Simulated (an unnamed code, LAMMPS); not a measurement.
## Amorphous Si (128 atoms): cost and accuracy of settings

Aim: see how far forces, energy and pressure of amorphous Si (128 atoms) move when the settings change, and what each change costs. A setting counts as converged where the r.m.s. difference of forces stays under 1 % of the r.m.s. force.

Method: Kohn-Sham DFT, PBE, PAW (set soft_2), plane waves, in the unnamed code.

**What experiment says.** Si-Si coordination number quoted from the high-resolution X-ray diffraction study of Laaziri et al (as quoted in “Relationship between diffraction peak, network topology, and amorphous-forming ability in silicon and silica”, 2021, PMC8590056): number of Si about Si 3.9.

### 1. Starting point

The cell holds 128 atoms: 128 Si. Cell: a = 13.705 Å, b = 13.705 Å, c = 13.705 Å, α = 90.0°, β = 90.0°, γ = 90.0°. 128 atoms (128 Si) placed at random at 2.32 g/cm³, melted at 2500 K for 10 ps at fixed volume with the EDIP (Justo, Bazant, Kaxiras, Bulatov and Yip, Phys. Rev. B 58, 2539 (1998)). Quenched from 2500 K to 500 K at 50 K/ps and fixed volume, held 5 ps.

What the set-up can't give: The quench rate of 50 K/ps far exceeds what a furnace or splat quench reaches, so expect more defects and frozen-in strain than in a real sample. The starting topology of bonds comes from the classical model, and needn't be the one that DFT or experiment would give. Only the Γ point is sampled in the main run, in a cell whose shortest periodic width is 14 Å.

### 2. The classical run that made the cell

A classical potential supplies the starting structure, since it reaches far longer times than DFT.

This step: classical MD, EDIP (Justo, Bazant, Kaxiras, Bulatov and Yip, Phys. Rev. B 58, 2539 (1998)) (LAMMPS 22 Jul 2025 - Update 4).

The input, in.lmp:

```
# melt-quench of Si128
units metal
atom_style atomic
boundary p p p
region box block 0 13.7050 0 13.7050 0 13.7050
create_box 1 box
mass 1 28.0850   # Si
create_atoms 1 random 128 12701 NULL overlap 1.96 maxtry 2000
pair_style edip
pair_coeff * * Si.edip Si
neigh_modify delay 0 every 1 check yes
thermo_style custom step time temp pe press density
thermo_modify norm yes
timestep 0.001
thermo 100
min_style cg
minimize 1e-4 1e-4 200 2000
reset_timestep 0
velocity all create 2500 12702 mom yes dist gaussian
fix lim all nve/limit 0.05
fix lan all langevin 2500 2500 0.1 12703 zero yes
thermo 500
run 1000 post no
unfix lim
unfix lan
thermo 1666
fix md all nvt temp 2500 2500 0.1
run 10000 post no
unfix md
thermo 4000
fix md all nvt temp 2500 500 0.1
run 40000 post no
unfix md
thermo 2500
fix md all nvt temp 500 500 0.1
run 5000 post no
unfix md
write_dump all custom glass.dump id type xs ys zs modify sort id
```

Started as:

```sh
$ lmp -in in.lmp -log none -nocite
```

Numbers of over 12 decimals in the logs are rounded to 6 here.

The log of the run:

```text
LAMMPS (22 Jul 2025 - Update 4)
Created orthogonal box = (0 0 0) to (13.705 13.705 13.705)
Created 128 atoms
   Step          Time           Temp          PotEng         Press         Density
         0   0              0             -3.026512       44942.958      2.3189764
        50   0.05           0             -4.1314603      4283.327       2.3189764
Minimization stats:
  Stopping criterion = energy tolerance
  Energy initial, next-to-last, final =
      -3.0265120223542  -4.13105754049973  -4.13146033178987
  Force two-norm initial, final = 60.316519 1.3522609
  Iterations, force evaluations = 50 75
   Step          Time           Temp          PotEng         Press         Density
         0   0              2500          -4.1314603      21312.374      2.3189764
       500   0.5            2398.6335     -3.8803711      20582.646      2.3189764
      1000   1              2774.7716     -3.845194       34559.028      2.3189764
   Step          Time           Temp          PotEng         Press         Density
      1000   1              2774.7716     -3.845194       34559.028      2.3189764
      1666   1.666          2463.9768     -3.8428331      17681.436      2.3189764
      3332   3.332          3024.804      -3.8967358      9633.9215      2.3189764
      4998   4.998          2629.7001     -3.9179484      40221.092      2.3189764
      6664   6.664          2583.5044     -3.8567832      31200.036      2.3189764
      8330   8.33           2449.7099     -3.8737152      23236.313      2.3189764
      9996   9.996          2324.7534     -3.8583047      34864.237      2.3189764
[... 1 line left out ...]
   Step          Time           Temp          PotEng         Press         Density
[... 12 lines left out ...]
   Step          Time           Temp          PotEng         Press         Density
     51000   51             521.04734     -4.2907592     -1943.2685      2.3189764
     52500   52.5           414.4309      -4.3053156      4586.6804      2.3189764
     55000   55             457.63684     -4.3097872      4223.0111      2.3189764
     56000   56             592.96513     -4.3052519      6490.797       2.3189764
```

### 3. Plane-wave single point

This run is the reference for what follows, at a cutoff of 420 eV.

The input, input.yaml:

```yaml
crystal:
  lattice:
    - [13.705, 0.0, 0.0]
    - [0.0, 13.705, 0.0]
    - [0.0, 0.0, 13.705]
  atoms:
    - { symbol: Si, position: [0.64363, 0.03679, 0.83087] }
    - { symbol: Si, position: [0.31126, 0.33351, 0.90219] }
    - { symbol: Si, position: [0.92082, 0.73445, 0.53995] }
    - { symbol: Si, position: [0.69073, 0.57561, 0.53919] }
    - { symbol: Si, position: [0.94696, 0.63746, 0.85501] }
    - { symbol: Si, position: [0.22014, 0.76904, 0.75426] }
    - { symbol: Si, position: [0.37674, 0.80314, 0.54075] }
    - { symbol: Si, position: [0.74041, 0.49779, 0.97593] }
    - { symbol: Si, position: [0.5579, 0.81417, 0.68582] }
    - { symbol: Si, position: [0.33808, 0.98058, 0.31366] }
    - { symbol: Si, position: [0.25082, 0.17469, 0.96185] }
    - { symbol: Si, position: [0.73913, 0.80028, 0.70597] }
    - { symbol: Si, position: [0.98513, 0.80323, 0.38473] }
    - { symbol: Si, position: [0.93301, 0.29331, 0.50762] }
    - { symbol: Si, position: [0.77762, 0.37925, 0.26876] }
    - { symbol: Si, position: [0.23629, 0.3954, 0.62278] }
    - { symbol: Si, position: [0.57409, 0.83904, 0.96857] }
    - { symbol: Si, position: [0.73765, 0.47945, 0.40223] }
    - { symbol: Si, position: [0.01178, 0.51827, 0.11474] }
    - { symbol: Si, position: [0.48006, 0.85916, 0.11033] }
    - { symbol: Si, position: [0.48624, 0.78495, 0.835] }
    - { symbol: Si, position: [0.91492, 0.38388, 0.78502] }
    - { symbol: Si, position: [0.71416, 0.51193, 0.70015] }
    - { symbol: Si, position: [0.8587, 0.00064, 0.52385] }
    - { symbol: Si, position: [0.1102, 0.29105, 0.09745] }
    - { symbol: Si, position: [0.28295, 0.35808, 0.45729] }
    - { symbol: Si, position: [0.13439, 0.15862, 0.68884] }
    - { symbol: Si, position: [0.28041, 0.23067, 0.63944] }
    - { symbol: Si, position: [0.97476, 0.57324, 0.57171] }
    - { symbol: Si, position: [0.33442, 0.13104, 0.41001] }
    - { symbol: Si, position: [0.07794, 0.64653, 0.19873] }
    - { symbol: Si, position: [0.27384, 0.90468, 0.64465] }
    [... 90 atom lines left out ...]
    - { symbol: Si, position: [0.06872, 0.18691, 0.52148] }
    - { symbol: Si, position: [0.84039, 0.23733, 0.36714] }
    - { symbol: Si, position: [0.53389, 0.00815, 0.9623] }
    - { symbol: Si, position: [0.38453, 0.16703, 0.07306] }
    - { symbol: Si, position: [0.67066, 0.55878, 0.25397] }
    - { symbol: Si, position: [0.22056, 0.57022, 0.26668] }
kpoints:
  mp_grid: { grid: [1, 1, 1] }
hamiltonian:
  xc: pbe
scf:
  occupations: { method: gaussian, width: 0.025 }
output:
  forces: true
  stress: true
  populations: true
  dos:
    method: { smearing: { sigma: 0.1 } }
    de: 0.1
    projected: { site_lists: { Si: [Si] } }
  eigenvalues: true
  write_density: true
  write_potential: true
  volumetric_format: npy
```

Started as:

```sh
$ dft run input.yaml --threads 4 --pin off --max-ram 8192MiB --backend cpu --events-out ev --progress --plain --runs-dir out
```

The log of the run:

```text
Engine: dft, aarch64-unknown-linux-gnu
Pseudopotentials: kind: paw
Pseudopotential: Si, paw, valence charge 4, recommended cutoff 420 eV (normal), Si.paw
[... 5 lines on functional and potentials left out ...]
Crystal: 128 atoms, lattice volume = 2574.169 Å³
Basis set: ecut = 420 eV, 50301 PW (Γ), exchange–correlation on 192×192×192 points (8 copies of the dense FFT grid, shifted against one another)
Bands: 384, of which v1, the nominal top of the filled ones, is band 256 counted from 1 (255 counted from 0)
Symmetry: 1 space group operations
Space group: P1 (ITA 1), of the structure as read, at distance tolerance 1.4e-4 Å
k-points: 1
[... 3 lines on functional and potentials left out ...]
Initial density: superposition of atomic densities (neutral atoms: chi_scale 0, normalization atom), corrected by the library's trained network
Initial wavefunctions: pseudopotential atomic-orbital guess
Functional: x = pbe(κ = 0.804, μ = 0.219515), c = pbe(β = 0.066725)
SCF iter   1: F=—  HF=-81332.955153 eV  |F-HF|=—  |Δ(HF+E_count)|=         —  Δρ=3.93e-3  dr2=1.21e0  ethr=1.77e-3  ⟨swp⟩=6.0  Hψ=1791  notcnv=0  defer=57
preconditioner: auto → Resta (q_TF=auto, 2.084 Å⁻¹)  ε∞=6.0  [insulator: Δε(μ)=0.095 eV  Ē_g=7.419 eV  σ=0.025 eV  W_gap=0.99  n_scr=388 (ndim 8)  ℏωp=16.6 eV  f_vac=0.004  D(μ)=3.16/eV (n_scr^D=6)  ε∞_Penn≈6.0]
SCF iter   2: F=—  HF=-81332.820382 eV  |F-HF|=—  |Δ(HF+E_count)|=   1.35e-1  Δρ=2.07e-3  dr2=2.03e-1  ethr=2.37e-4  ⟨swp⟩=2.0  Hψ=443  notcnv=0  defer=94
SCF iter   3: F=—  HF=-81332.795601 eV  |F-HF|=—  |Δ(HF+E_count)|=   2.48e-2  Δρ=4.55e-4  dr2=1.18e-2  ethr=3.96e-5  ⟨swp⟩=3.0  Hψ=540  notcnv=0  defer=112
SCF iter   4: F=—  HF=-81332.796818 eV  |F-HF|=—  |Δ(HF+E_count)|=   1.22e-3  Δρ=1.51e-4  dr2=1.45e-3  ethr=2.30e-6  ⟨swp⟩=2.0  Hψ=343  notcnv=0  defer=112
SCF iter   5: F=—  HF=-81332.797372 eV  |F-HF|=—  |Δ(HF+E_count)|=   5.55e-4  Δρ=4.42e-5  dr2=2.35e-4  ethr=2.84e-7  ⟨swp⟩=3.0  Hψ=528  notcnv=0  defer=112
SCF iter   6: F=—  HF=-81332.797504 eV  |F-HF|=—  |Δ(HF+E_count)|=   1.32e-4  Δρ=1.71e-5  dr2=3.21e-5  ethr=4.59e-8  ⟨swp⟩=2.0  Hψ=395  notcnv=0  defer=112
SCF iter   7: F=—  HF=-81332.797121 eV  |F-HF|=—  |Δ(HF+E_count)|=   3.83e-4  Δρ=6.30e-6  dr2=4.37e-6  ethr=6.26e-9  ⟨swp⟩=3.0  Hψ=765  notcnv=0  defer=112
SCF iter   8: F=—  HF=-81332.797123 eV  |F-HF|=—  |Δ(HF+E_count)|=   2.81e-6  Δρ=2.10e-6  dr2=5.69e-7  ethr=8.53e-10  ⟨swp⟩=2.0  Hψ=443  notcnv=0  defer=112
SCF iter   9: F=-81332.797124 eV  HF=-81332.797124 eV  |F-HF|=1.92e-8  |Δ(HF+E_count)|=   3.96e-7  Δρ=8.67e-7  dr2=9.62e-8  ethr=1.95e-11  ⟨swp⟩=24.0  Hψ=3606  notcnv=0
SCF 1 converged in 9 iterations: F = -81332.797124 eV  dr2 = 9.62e-8
  greatest PAW one-centre occupation: 0.695 electrons in one spin orbital (limit 2), on the Si atom at site 80 (counted from 0), in its partial waves of l = 0
SCF converged after 9 iterations
Free energy (F): -81332.797124 eV
Harris-Foulkes:  -81332.797124 eV  (|F-HF|=1.92e-8)
Internal energy: -81332.790962 eV  (E = F + TS)
E sigma→0 (E₀):  -81332.794043 eV
Entropy (-TS):   -0.006162 eV (-0.048 meV/atom)
Fermi energy:    6.457322 eV
--- Per-component energies (eV) ---
  E_band       = 613.776113
  E_kinetic    = 5097.491867
  E_local      = -4392.179092  (includes V_loc(G=0)·N_el)
  E_nonlocal   = 3300.721072
  E_hartree    = 1424.525406
  E_xc         = -7042.420563
  E_vxc        = -5952.852320  (∫ρ·V_xc dr)
  E_paw        = -65605.168981  (= ΣΔE_a)
  E_vpaw       = -288.455847  (= ΣTr[D̂ρ^β])
  E_aug_tail   = 0.000836  (compensation charges beyond the density's cutoff)
  E_ewald      = -14115.761507
  E_smearing   = -0.006162  (= −TS)
  E_closure    = -0.000000  (closes the sum)
  Σ components = -81332.797124   (vs F -81332.797124, Δ=0.00e0)
--- Forces (eV/Å), atoms counted from 1 ---
  atom   1  Si    -0.03780963    -0.30543450    -0.26321200
  atom   2  Si    -0.23807912     0.38315873     0.10485787
  atom   3  Si     0.44638665     0.34665494    -0.24544415
  atom   4  Si    -1.24706998     0.23875149    -0.03174229
  atom   5  Si    -0.21404093    -0.02087976    -0.62133025
  atom   6  Si     0.33268290    -0.32188982     0.21720470
  atom   7  Si     0.60512031    -0.34734172    -0.03439844
  atom   8  Si     0.37607285     0.17280439     0.92979365
  atom   9  Si     1.63762683    -0.09686020    -0.43486782
  atom  10  Si    -0.91371736     0.35821850     0.30809417
  atom  11  Si     0.13462732     0.69727314     0.48272967
  atom  12  Si    -1.36340368    -0.73451189     0.19618292
  atom  13  Si    -1.33495937    -0.72122765     0.21217178
  atom  14  Si     0.05844801    -0.22701081     0.44160587
[...]
atom 127  Si    -0.52358164     0.88309581     0.48779075
  atom 128  Si     0.12964894     0.14304830     0.35161564
  max |Σ_I F_I| component: 2.91e-5 eV/Å
--- Stress (GPa, compression-positive) ---
       -0.568675      -1.145333       0.600249
       -1.145333      -0.569034       1.220113
        0.600249       1.220113       0.170972
  P = ⅓ Tr σ = -0.3222 GPa (-3.222 kbar)
--- Band table (eV) ---
  k-point 0: bands = ["-6.1613", "-5.7679", "-5.6869", "-5.5561", [... 368 levels ...], "10.0865", "10.1162", "10.1275", "10.1660", "10.1742", "10.2200", "10.2335", "10.2508", "10.3036", "10.3151", "10.3319", "10.3451"]
--- Löwdin populations: 128 sites ---
  site symbol       q [e]
     0     Si      3.9795
     1     Si      3.9589
     2     Si      3.8991
[...]
127     Si      3.9251
  spilling = 0.013200 (of n_electrons = 512.000000)
```

Elapsed: 48 s, on 4 threads of Arm Neoverse V1, shared host; peak memory 2.8 GiB; 3.1 min of CPU time.

The column dr2 measures how far the density is from self-consistency, as an energy; F and HF (Harris–Foulkes) agree once it is small.

Read from the output:

- free energy: -81332.7971 eV
- free energy per atom: -635.4125 eV/atom
- SCF cycles: 9
- pressure: -0.3222 GPa
- r.m.s. force component: 0.5391 eV/Å
- longest force: 1.697 eV/Å
- Fermi energy: 6.457 eV
- levels partly filled by over 2 per cent: 2
- spilling of the projection: 0.0132

The r.m.s. force component of 0.54 eV/Å and the pressure of -0.32 GPa set the scale for the differences below.

### 4. Support functions medium

The cell is solved in localised support functions.

This step: Kohn-Sham DFT, PBE, PAW (set soft_2), localised support functions (medium) (unnamed code).

input.yaml, the sections that differ from step 3:

```yaml
scf:
  occupations: { method: gaussian, width: 0.025 }
  eigensolver: { kind: { support_functions: { accuracy: medium } } }
  max_iter: 150
output:
  forces: true
  stress: true
  populations: true
  dos:
    method: { smearing: { sigma: 0.15 } }
    de: 0.1
    projected: { site_lists: { Si: [Si] } }
  eigenvalues: true
# crystal, kpoints, hamiltonian: as in step 3
```

The log of the run:

```text
Warning: scf.eigensolver.kind.support_functions: disabling space-group detection — the functions' gradient is summed over unrotated k-points, so no spatial operation reduces the k-mesh or symmetrises the density; time reversal is kept, so that k and −k are solved as one point where they differ and the mesh holds both, and exact exchange and, on two spinor components, a DFT+U term hold to it where the run has them: [...]
settings of this run that can trade accuracy for cost: scf.eigensolver.kind.support_functions [...]
[...]
Crystal: 128 atoms, lattice volume = 2574.169 Å³
Basis set: ecut = 420 eV, 50301 PW (Γ), exchange–correlation on 192×192×192 points (8 copies of the dense FFT grid, shifted against one another)
Bands: 308, of which v1, the nominal top of the filled ones, is band 256 counted from 1 (255 counted from 0)
Symmetry: 1 space group operations
k-points: 1
[...]
SCF iter   1: F=—  HF=-81301.748562 eV  |F-HF|=—  |Δ(HF+E_count)|=         —  Δρ=3.34e-2  dr2=3.74e1  ethr=1.00e-1
[...]
SCF iter  10: F=—  HF=-81332.770828 eV  |F-HF|=—  |Δ(HF+E_count)|=   1.01e-2  Δρ=1.26e-5  dr2=8.64e-6  ethr=7.03e-9  κ⁻¹=3.3e-6(r=7)
SCF iter  11: F=-81332.774607 eV  HF=-81332.774606 eV  |F-HF|=7.69e-7  |Δ(HF+E_count)|=   3.78e-3  Δρ=5.23e-6  dr2=1.93e-6  ethr=1.69e-9
SCF 1 converged in 11 iterations: F = -81332.841093 eV  dr2 = 1.93e-6
[...]
output.dos: on the support functions the solved levels are converged up to 1.197 eV from the Fermi level, so that the curves end at 0.331 eV, below the run's highest bands: a larger scf.n_extra_bands or scf.max_iter (beside forces or a stress its default or more) can extend them
SCF converged after 11 iterations
Stability not checked: this state was not tested for a lower state beside it, because the mixer in use, unlike msr1, does not test its closes by its own steps (another_mixer; see scf.mixing.algorithm and scf.lower_state_search)
Free energy (F): -81332.841093 eV
[...]
Internal energy: -81332.835308 eV  (E = F + TS)
E sigma→0 (E₀):  -81332.838200 eV
Entropy (-TS):   -0.005786 eV (-0.045 meV/atom)
Fermi energy:    6.458157 eV
[...]
Σ components = -81332.841093   (vs F -81332.841093, Δ=0.00e0)
--- Forces (eV/Å), atoms counted from 1 ---
  atom   1  Si    -0.03821052    -0.30525169    -0.26249147
  atom   2  Si    -0.23803352     0.38286522     0.10452937
  atom   3  Si     0.44647810     0.34627118    -0.24580973
  atom   4  Si    -1.24681722     0.23909403    -0.03189364
[...]
atom 128  Si     0.12974916     0.14387415     0.35168958
  max |Σ_I F_I| component: 3.05e-3 eV/Å
--- Stress (GPa, compression-positive) ---
       -0.553488      -1.145638       0.600577
       -1.145634      -0.553196       1.219714
        0.600580       1.219712       0.186270
  P = ⅓ Tr σ = -0.3068 GPa (-3.068 kbar)
--- Band table (eV) ---
[...]
--- Löwdin populations: 128 sites ---
  site symbol       q [e]
     0     Si      3.9796
     1     Si      3.9588
     2     Si      3.8990
[...]
127     Si      3.9251
  spilling = 0.013202 (of n_electrons = 512.000000)
[...]
```

Elapsed: 91 s, on 4 threads; peak memory 2.4 GiB; 5.9 min of CPU time.

The program notes that the band table was not solved further than the SCF left it and it switched symmetry off.

Keys that differ from the reference: support_functions.accuracy = "medium" and scf.max_iter = 150.

Forces differ from the reference by 0.42 meV/Å r.m.s., 0.078 % of their size, well within a tolerance of 1 %; the energy by -0.34 meV/atom. It took 91 s and 11 cycles; the reference's time can't be set against it, since the two runs asked for unlike analyses.

(Part 1 of 3 ends here.)

[Logs are printed without paths, hosts, clocks, repeated set-up lines and the standing remarks that a program may print on its own settings, such as how far it seeks lower states.]

[Hosts, paths, dates, database ids (printed as entryN), source tags and the programs' standing remarks are cut or masked in the printed files.]
